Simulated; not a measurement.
## From LDA to G0W0: ZrSiO4 (I4_1/a)

Aim: the quasiparticle gap of ZrSiO4 (I4_1/a), starting from LDA.

Calculated with an electronic-structure code; LDA, then G0W0 on it, plane waves, PAW.

## 1. Set-up

It takes space group I4_1/a (No. 88, tetragonal). Conventional cell: a = 4.734 Å, b = 4.734 Å, c = 10.510 Å, α = 90.00°, β = 90.00°, γ = 90.00°. Zr has 8 O at 2.14 to 2.27 Å nearest. Si has 4 O at 1.66 Å nearest. O has 1 Si at 1.66 Å and 2 Zr at 2.14 to 2.27 Å nearest. Farther neighbours and most contacts between anions are not listed.

Coordinates:

```cif
data_structure
_symmetry_space_group_name_H-M 'P 1'
_symmetry_Int_Tables_number 1
_cell_length_a 6.2306
_cell_length_b 6.2306
_cell_length_c 6.2306
_cell_angle_alpha 135.345
_cell_angle_beta 135.345
_cell_angle_gamma 64.994
_cell_volume 117.77
loop_
_atom_site_label
_atom_site_type_symbol
_atom_site_fract_x
_atom_site_fract_y
_atom_site_fract_z
_atom_site_occupancy
Zr1 Zr 0.50000 0.50000 0.00000 1
Zr2 Zr 0.25000 0.75000 0.50000 1
Si3 Si 0.00000 0.00000 0.00000 1
Si4 Si 0.75000 0.25000 0.50000 1
O5 O 0.23611 0.33727 0.41808 1
O6 O 0.08727 0.16919 0.60117 1
O7 O 0.91919 0.81803 0.58192 1
O8 O 0.56803 0.48611 0.39883 1
O9 O 0.51389 0.91273 0.08192 1
O10 O 0.66273 0.08081 0.89883 1
O11 O 0.83081 0.43197 0.91808 1
O12 O 0.18197 0.76389 0.10117 1
```

Geometry: measured cell, ions relaxed with LDA. The runs that relaxed it are not among those shown.

The logs state that the PAW files were generated under PBE.

## 2. Bands along the symmetry lines

Levels along a band path and on the mesh show where this functional puts the band edges.

This step: DFT, LDA, plane waves, PAW; PAW set soft_1.

Input file input.yaml:

```yaml
crystal:
  lattice:
    - [-2.367, 2.367, 5.255]
    - [2.367, -2.367, 5.255]
    - [2.367, 2.367, -5.255]
  atoms:
    - { symbol: Zr, position: [0.5, 0.5, 0.0] }
    - { symbol: Zr, position: [0.25, 0.75, 0.5] }
    - { symbol: Si, position: [0.0, 0.0, 0.0] }
    - { symbol: Si, position: [0.75, 0.25, 0.5] }
    - { symbol: O, position: [0.2361083214, 0.3372749284, 0.418082144] }
    - { symbol: O, position: [0.0872749284, 0.1691927844, 0.601166607] }
    - { symbol: O, position: [0.9191927844, 0.8180261774, 0.581917856] }
    - { symbol: O, position: [0.5680261774, 0.4861083214, 0.398833393] }
    - { symbol: O, position: [0.5138916786, 0.9127250716, 0.081917856] }
    - { symbol: O, position: [0.6627250716, 0.0808072156, 0.898833393] }
    - { symbol: O, position: [0.8308072156, 0.4319738226, 0.918082144] }
    - { symbol: O, position: [0.1819738226, 0.7638916786, 0.101166607] }
kpoints:
  mp_grid: { grid: [8, 8, 8] }
  band_path:
    path:
      - [[0.0, 0.0, 0.0], [0.0, 0.0, 0.5], [0.25, 0.25, 0.25], [0.0, 0.5, 0.0], [0.0, 0.0, 0.0], [0.5, 0.5, -0.5], [0.30072138, 0.69927862, -0.30072138]]
      - [[-0.30072138, 0.30072138, 0.30072138], [0.0, 0.0, 0.0]]
      - [[0.0, 0.0, 0.5], [-0.10144277, 0.10144277, 0.5]]
      - [[0.5, 0.5, -0.10144277], [0.5, 0.5, -0.5]]
    npoints: 10
hamiltonian:
  xc: lda
  pseudopotentials: { kind: paw, paw: { folder: soft_1 }, xc_functional: pbe }
scf:
  occupations: { method: fermi_dirac, width: 0.02 }
  n_extra_bands: 8
output:
  eigenvalues: true
  write_density: true
  write_potential: true
  elf: true
  volumetric_format: npy
```

On the command line:

```console
> dft run input.yaml --threads 3 --pin off --max-ram 92160MiB --backend cuda --events-out ev --progress --plain --runs-dir out --devices 1 --max-vram 13GiB
```

Numbers of over 12 decimals in the logs are rounded to 6 here.

The program printed:

```text
scf.n_extra_bands = 8 over 40 filled bands (N_el = 80.0): the run solves 48 bands
GPUs: using 1 of 1 available (devices: 1).
Engine: dft, x86_64-unknown-linux-gnu
Pseudopotentials: kind: paw
Pseudopotential: Zr, paw, valence charge 12, recommended cutoff 420 eV (normal), soft_1/Zr.paw
Pseudopotential: Si, paw, valence charge 4, recommended cutoff 420 eV (normal), soft_1/Si.paw
Pseudopotential: O, paw, valence charge 6, recommended cutoff 420 eV (normal), soft_1/O.paw
Functional definition: SPW92
  exchange = slater_x
  correlation = pw_c
device memory: the entry about to start is reckoned to put 4.7 GiB on a device that reports 58.2 GiB free (of which the cap on the GPU budget leaves the run 13.0 GiB)
GPU FFT provider: cuFFT
GPU libraries: cuBLAS 13.8.2, cuFFT 12.4.0, cuSOLVER 12.3.4
Crystal: 12 atoms, lattice volume = 117.769 Å³
Basis set: ecut = 420 eV, 2273 PW (Γ)
Bands: 48, of which v1, the nominal top of the filled ones, is band 40 counted from 1 (39 counted from 0)
Symmetry: 8 space group operations
Space group: I41/a (ITA 88), of the structure as read, at distance tolerance 4.9e-5 Å
k-points: 78 of 512
Non-local potential: Zr, projectors of the file, l = 0: 3, l = 1: 2, l = 2: 2, l = 3: 1
Non-local potential: Si, projectors of the file, l = 0: 2, l = 1: 2, l = 2: 1
Non-local potential: O, projectors of the file, l = 0: 2, l = 1: 2, l = 2: 1
PAW form: soft (Blöchl's): semilocal exchange-correlation on the pseudo side does not see the compensation charge
PAW frozen core: Zr, regenerated for the run's functional, and the local potential with it (the file was generated under x = pbe(κ = 0.804, μ = 0.219515), c = pbe(β = 0.066725))
PAW frozen core: Si, regenerated for the run's functional, and the local potential with it (the file was generated under x = pbe(κ = 0.804, μ = 0.219515), c = pbe(β = 0.066725))
PAW frozen core: O, regenerated for the run's functional, and the local potential with it (the file was generated under x = pbe(κ = 0.804, μ = 0.219515), c = pbe(β = 0.066725))
PAW one-centre angular grid: Zr, 590 points (default); XC on 64 Gauss nodes
PAW one-centre angular grid: Si, 110 points (default); XC on 64 Gauss nodes
PAW one-centre angular grid: O, 110 points (default); XC on 64 Gauss nodes
Initial density: superposition of atomic densities (chi_scale 0.1, normalization cell, long waves kept (reshape's long-wave potential 0.02 eV rms))
Initial wavefunctions: pseudopotential atomic-orbital guess
GPU buffer pool allocated for 91125 grid points (all kernels)
GPU transforms: local potential and band sums: pruned to the plane-wave sphere, on 45×45×45
Functional: x = slater, c = lda
SCF iter   1: F=—  HF=-13835.784773 eV  |F-HF|=—  |Δ(HF+E_count)|=         —  Δρ=8.39e-2  dr2=9.88e0  ethr=3.10e-3  ⟨swp⟩=6.2  Hψ=14577  notcnv=0
preconditioner: auto → Resta (q_TF=auto, 2.558 Å⁻¹)  ε∞=4.9  [insulator: Δε(μ)=3.979 eV  Ē_g=15.056 eV  σ=0.020 eV  W_gap=1.00  n_scr=32 (ndim 8)  ℏωp=29.8 eV  f_vac=0.000  D(μ)=0.00/eV (n_scr^D=0)  ε∞_Penn≈4.9]
SCF iter   2: F=—  HF=-13833.488607 eV  |F-HF|=—  |Δ(HF+E_count)|=    2.30e0  Δρ=4.03e-2  dr2=2.09e0  ethr=3.10e-3  ⟨swp⟩=2.7  Hψ=7220  notcnv=0  defer=231
SCF iter   3: F=—  HF=-13832.987533 eV  |F-HF|=—  |Δ(HF+E_count)|=   5.01e-1  Δρ=1.49e-2  dr2=2.56e-1  ethr=2.62e-3  ⟨swp⟩=2.9  Hψ=6012  notcnv=0  defer=231
SCF iter   4: F=—  HF=-13832.933940 eV  |F-HF|=—  |Δ(HF+E_count)|=   5.36e-2  Δρ=4.51e-3  dr2=1.44e-2  ethr=3.20e-4  ⟨swp⟩=2.0  Hψ=6372  notcnv=0  defer=231
SCF iter   5: F=—  HF=-13832.932833 eV  |F-HF|=—  |Δ(HF+E_count)|=   1.11e-3  Δρ=5.79e-4  dr2=5.28e-4  ethr=1.80e-5  ⟨swp⟩=2.0  Hψ=5788  notcnv=0  defer=231
SCF iter   6: F=—  HF=-13832.932705 eV  |F-HF|=—  |Δ(HF+E_count)|=   1.28e-4  Δρ=1.71e-4  dr2=3.61e-5  ethr=6.60e-7  ⟨swp⟩=2.0  Hψ=5433  notcnv=0  defer=231
SCF iter   7: F=—  HF=-13832.932859 eV  |F-HF|=—  |Δ(HF+E_count)|=   1.53e-4  Δρ=2.29e-5  dr2=5.35e-7  ethr=4.51e-8  ⟨swp⟩=2.0  Hψ=5935  notcnv=0  defer=231
SCF iter   8: F=-13832.932859 eV  HF=-13832.932859 eV  |F-HF|=1.75e-9  |Δ(HF+E_count)|=   7.23e-8  Δρ=3.47e-6  dr2=1.14e-8  ethr=1.25e-10  ⟨swp⟩=10.7  Hψ=14776  notcnv=0
SCF 1 converged in 8 iterations: F = -13832.932859 eV  dr2 = 1.14e-8
  greatest PAW one-centre occupation: 0.994 electrons in one spin orbital (limit 2), on the Zr atom at site 1 (counted from 0), in its partial waves of l = 0
device memory: the entry about to start is reckoned to put 3.5 GiB on a device that reports 58.1 GiB free (of which the cap on the GPU budget leaves the run 13.0 GiB)
NSCF: frozen V_eff on 94 k-points
SCF converged after 8 iterations
Free energy (F): -13832.932859 eV
Harris-Foulkes:  -13832.932859 eV  (|F-HF|=1.75e-9)
Internal energy: -13832.932859 eV  (E = F + TS)
E sigma→0 (E₀):  -13832.932859 eV
Fermi energy:    11.837666 eV
--- Per-component energies (eV) ---
  E_band       = -146.650703
  E_kinetic    = 2079.863640
  E_local      = -3610.700967  (includes V_loc(G=0)·N_el)
  E_nonlocal   = 631.061616
  E_hartree    = 1252.736228
  E_xc         = -989.865949
  E_vxc        = -1195.250873  (∫ρ·V_xc dr)
  E_paw        = -7904.015950  (= ΣΔE_a)
  E_vpaw       = -557.101326  (= ΣTr[D̂ρ^β])
  E_aug_tail   = 0.006592  (compensation charges beyond the density's cutoff)
  E_ewald      = -5293.702901
  E_core_change = 1.684834  (= ΣΔE_core)
  E_smearing   = -0.000000  (= −TS)
  E_closure    = 0.000000  (closes the sum)
  Σ components = -13832.932859   (vs F -13832.932859, Δ=0.00e0)
--- Band table (eV; the first three rows and the last of 78) ---
  k-point 0: bands = [... 36 lower, 8.9069, 9.3545, 9.7493, 9.7493, 14.0488, 14.6658, 15.6025, 15.6502, ... 4 higher]
  k-point 1: bands = [... 36 lower, 8.9001, 9.3077, 9.5314, 9.6027, 14.0842, 14.6200, 15.4376, 15.4438, ... 4 higher]
  k-point 2: bands = [... 36 lower, 8.7610, 9.1253, 9.2406, 9.2693, 14.0950, 14.3670, 15.0894, 15.2975, ... 4 higher]
  k-point 77: bands = [... 36 lower, 8.9864, 8.9864, 9.6264, 9.6264, 14.2739, 14.2739, 15.5236, 15.5236, ... 4 higher]
```

Wall time 10 s (1 × NVIDIA H100 80GB HBM3 (shared by 6 runs) with 3 threads of AMD EPYC 7R13 (Zen 3), shared host); peak memory 1 GiB; 17 s of CPU time.

Numbers from this step:

```yaml
filled_bands: 40
gap: 4.203 eV
valence_top_at: Γ
conduction_bottom_at: R
least_direct_gap: 4.299 eV
```

Over mesh and path the gap is 4.203 eV, from k = Γ to k = (-0.101, 0.101, 0.500). The least direct gap found is 4.299 eV, at k = Γ. On the 8×8×8 mesh alone the same run gives 4.204 eV, so that mesh misses an edge of LDA: 4.204 − 4.203 = +0.001 eV.

The electronic bands at the labelled points (eV, zero at the top of the highest nominally filled band):

| point | band 37 | band 38 | band 39 | band 40 | band 41 | band 42 | band 43 | band 44 |
| --- | --- | --- | --- | --- | --- | --- | --- | --- |
| Γ | -0.84 | -0.39 | 0.00 | 0.00 | 4.30 | 4.92 | 5.85 | 5.90 |
| halfway | -0.99 | -0.62 | -0.51 | -0.48 | 4.35 | 4.62 | 5.34 | 5.55 |
| X | -0.68 | -0.68 | -0.52 | -0.52 | 4.29 | 4.29 | 5.19 | 5.19 |
| halfway | -0.71 | -0.71 | -0.52 | -0.52 | 4.29 | 4.29 | 5.22 | 5.22 |
| P | -0.76 | -0.76 | -0.52 | -0.52 | 4.29 | 4.29 | 5.25 | 5.25 |
| halfway | -1.05 | -0.72 | -0.40 | -0.35 | 4.23 | 4.48 | 5.24 | 5.43 |
| N | -0.92 | -0.56 | -0.32 | -0.25 | 4.32 | 4.53 | 5.35 | 5.41 |
| halfway | -0.94 | -0.69 | -0.28 | -0.08 | 4.33 | 4.80 | 5.58 | 5.59 |
| Γ | -0.84 | -0.39 | 0.00 | 0.00 | 4.30 | 4.92 | 5.85 | 5.90 |
| halfway | -1.03 | -0.76 | -0.05 | -0.05 | 4.30 | 4.85 | 5.81 | 5.85 |
| M | -0.76 | -0.76 | -0.12 | -0.12 | 4.52 | 4.52 | 5.77 | 5.77 |
| halfway | -0.73 | -0.47 | -0.23 | -0.14 | 4.46 | 4.52 | 5.66 | 5.69 |
| S | -0.66 | -0.52 | -0.32 | -0.20 | 4.39 | 4.44 | 5.32 | 5.58 |
| jump to S0 | -0.66 | -0.52 | -0.32 | -0.20 | 4.39 | 4.44 | 5.32 | 5.58 |
| halfway | -1.09 | -0.48 | -0.43 | -0.09 | 4.34 | 4.74 | 5.49 | 5.56 |
| Γ | -0.84 | -0.39 | 0.00 | 0.00 | 4.30 | 4.92 | 5.85 | 5.90 |
| jump to X | -0.68 | -0.68 | -0.52 | -0.52 | 4.29 | 4.29 | 5.19 | 5.19 |
| halfway | -0.70 | -0.62 | -0.55 | -0.46 | 4.23 | 4.36 | 5.20 | 5.22 |
| R | -0.69 | -0.62 | -0.48 | -0.40 | 4.20 | 4.43 | 5.24 | 5.28 |
| jump to G | -0.69 | -0.62 | -0.48 | -0.40 | 4.20 | 4.43 | 5.24 | 5.28 |
| halfway | -0.60 | -0.44 | -0.27 | -0.17 | 4.40 | 4.51 | 5.59 | 5.61 |
| M | -0.76 | -0.76 | -0.12 | -0.12 | 4.52 | 4.52 | 5.77 | 5.77 |

Valence density in the ac plane of the conventional cell at fractional y = 0.500, with atoms of Zr and Si within 0.2 Å of it. It is the smooth field of the valence electrons, not physical close to the nuclei.

Ten steps, logarithmic in the rise over the least value, from '_' (0.0 e/Å³) to '@' (4.2 e/Å³), each cell a mean:
```
..::::--++%%@@@@@@##==::::..
::::----==**##%%##++------::
------------====------------
++++--------::::--------==++
@@%%**------::::::----==##@@
@@@@##==::........::--**@@@@
@@@@##==..________..::++%%@@
%%##++--::..______..::==**##
==========--::..::--========
::==++****++==--==++****==--
::--++****++==--++******==::
..::--==++==--::==++++==--..
____::--====------==--::..__
____..::--========----::..__
....::::::----::--::::::::..
------::::..........::------
--====--::________..::--====
::--====--::____..::--====--
--==++++++--::..--==++++++--
==++******==--::==++****++==
----++++++==----==++++++==--
....----====++++++====--::..
____..::==##@@@@%%**--::..__
____..::**@@@@@@@@##==::..__
```
Columns run along a (4.7 Å), rows up along c (10.5 Å), edges of the conventional cell, whose origin can differ from the input's. Atoms in or near the plane, at fractional coordinates: Zr at (0.50, 0.00), Zr at (0.00, 0.75), Si at (0.50, 0.50), Si at (0.00, 0.25).

Electrostatic potential energy in the ac plane of the conventional cell at fractional y = 0.500, with atoms of Zr and Si within 0.2 Å of it. With pseudopotentials it is smooth inside the atoms' cores, unlike the true potential.

Ten even steps from '0' (-46 eV) to '9' (16 eV), each cell a mean:
```
99986100047999
99998532478999
99999888899999
67899999999876
12589999999741
00379999998510
00379999998610
24789999999853
88999999999988
99989887898999
99988643478999
99997357358999
99997445368999
99998755689999
99999988999999
78999999999988
34799999999863
73589999999735
53689999999744
56889999998875
89999999999998
99998866789999
99997411258999
99985100037999
```
Columns run along a (4.7 Å; values clipped at the 3rd and 97th percentile), rows up along c (10.5 Å), edges of the conventional cell, whose origin can differ from the input's. Atoms in or near the plane, at fractional coordinates: Zr at (0.50, 0.00), Zr at (0.00, 0.75), Si at (0.50, 0.50), Si at (0.00, 0.25).

(Part 1 of 3 ends here.)

[Paths, hosts, dates, memory and timing lines, banners, echoed tables and standing remarks are left out of the program output.]

[Logs are printed without paths, hosts, clocks, repeated set-up lines and the standing remarks that a program may print on its own settings, such as how far it seeks lower states.]

[Runs of the session that timed out or met a known fault of the program may be left out.]

[Cells called generated may have been cut or substituted from an entry of the Crystallography Open Database or the Materials Project.]

[Hosts, paths, dates, database ids (printed as entryN), source tags and the programs' standing remarks are cut or masked in the printed files.]

[Where an RPA ε∞ is given, it is that of the G0W0 mesh and is not shown converged in it. Names of k-points follow the symmetry that the program found, which can be lower than the space group named. Band edges on a path are those of the sampled points; other points can move an edge, and change direct to indirect where valleys lie close.]

[Hybrid gaps are those of their k-mesh and are not shown converged in it.]
